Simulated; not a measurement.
# HfC (Fm-3m): optical mode 2 T1u, moving along [110] against strain, fitted and tested on a withheld row

The database entry behind the starting cell differs from later determinations by our own check (about 0.2 % long), so it need not match the best structure at ambient conditions.

System: HfC (Fm-3m), 1 C and 1 Hf in the cell. From the study “HfC (Fm-3m): modes against uniaxial strain along [110]”.

Method: DFT LDA, scalar-relativistic, plane waves, PAW; PAW set soft_1. Settings shared by all rows: cutoff 420 eV. These are harmonic frequencies at zero temperature: anharmonic shifts, linewidths and thermal expansion are left out. Spin-orbit coupling is left out, which can matter for the heavy elements here. The PAW files were made for PBE; the program adapts parts of them to the functional of the run, but their partial waves stay those of PBE, an approximation that was not tested in this session. Only the zone centre was solved, so an instability at another wavevector cannot show here.

Optical modes are counted from below at rest and tracked from member to member by their patterns, and modes that stay within 0.3 cm⁻¹ of each other stand once; labels, where given, are those at rest; the edges not held and the atoms are relaxed in each cell; all runs use 16×16×16 k points and Methfessel-Paxton smearing of 0.2 eV.

Results; the value marked ? is withheld:

```
strain (%)  optical mode 2 T1u, moving along [110] (cm⁻¹)
        -4                                         472.63
        -3                                         470.38
        -2                                         468.20
        -1                                         465.49
         0                                         462.27
         1                                         458.13
         2                                              ?
         3                                         441.56
         4                                         428.46
```

**Question.** What optical mode 2 T1u, moving along [110] should the row at strain = 2 % hold? Fit a suitable law to the other rows.

**Law.** A mode that keeps its pattern shifts smoothly with strain, linearly at first; a cubic holds the slope and its change. In symbols, ω = c0 + c1 x + c2 x² + c3 x³, x in %, with optical mode 2 T1u, moving along [110] in cm⁻¹.

**Fit.** Least squares on 8 rows gives c0 = 462.535, c1 = -3.8088, c2 = -0.74361 and c3 = -0.10763.

| strain (%) | computed | fit | computed − fit |
| --- | --- | --- | --- |
| -4 | 472.63 | 472.761 | -0.131 |
| -3 | 470.38 | 470.175 | 0.205 |
| -2 | 468.20 | 468.039 | 0.161 |
| -1 | 465.49 | 465.708 | -0.218 |
| 0 | 462.27 | 462.535 | -0.265 |
| 1 | 458.13 | 457.875 | 0.255 |
| 3 | 441.56 | 441.510 | 0.050 |
| 4 | 428.46 | 428.514 | -0.054 |

At zero strain the mode shifts by -3.81 cm⁻¹, or -0.823 %, for each percent of strain.

**Prediction.** At strain = 2 % the law predicts 451.082 cm⁻¹. The computed value is 451.67 cm⁻¹, 0.588 above the prediction (0.1 % of it). The row lies between fitted rows, so this is an interpolation. The miss is 3.2 times the rms residual of the fit, 0.185.

Measured cost of this study's runs, whether or not they are used above (LDA, HfC, 2 atoms, cutoff 420 eV), all on 4 threads of Arm Neoverse V1, shared host:

| run | k-mesh | runs | wall time |
| --- | --- | --- | --- |
| cell relaxation | 8×8×8 | 1 | 2 s |
| cell relaxation | 16×16×16 | 10 | 2.9 to 36 s each |
| DFPT phonons | 16×16×16 | 9 | 15 to 63 s each |

[Logs are printed without paths, hosts, clocks, repeated set-up lines and the standing remarks that a program may print on its own settings, such as how far it seeks lower states.]

[Hosts, paths, dates, database ids (printed as entryN), source tags and the programs' standing remarks are cut or masked in the printed files.]
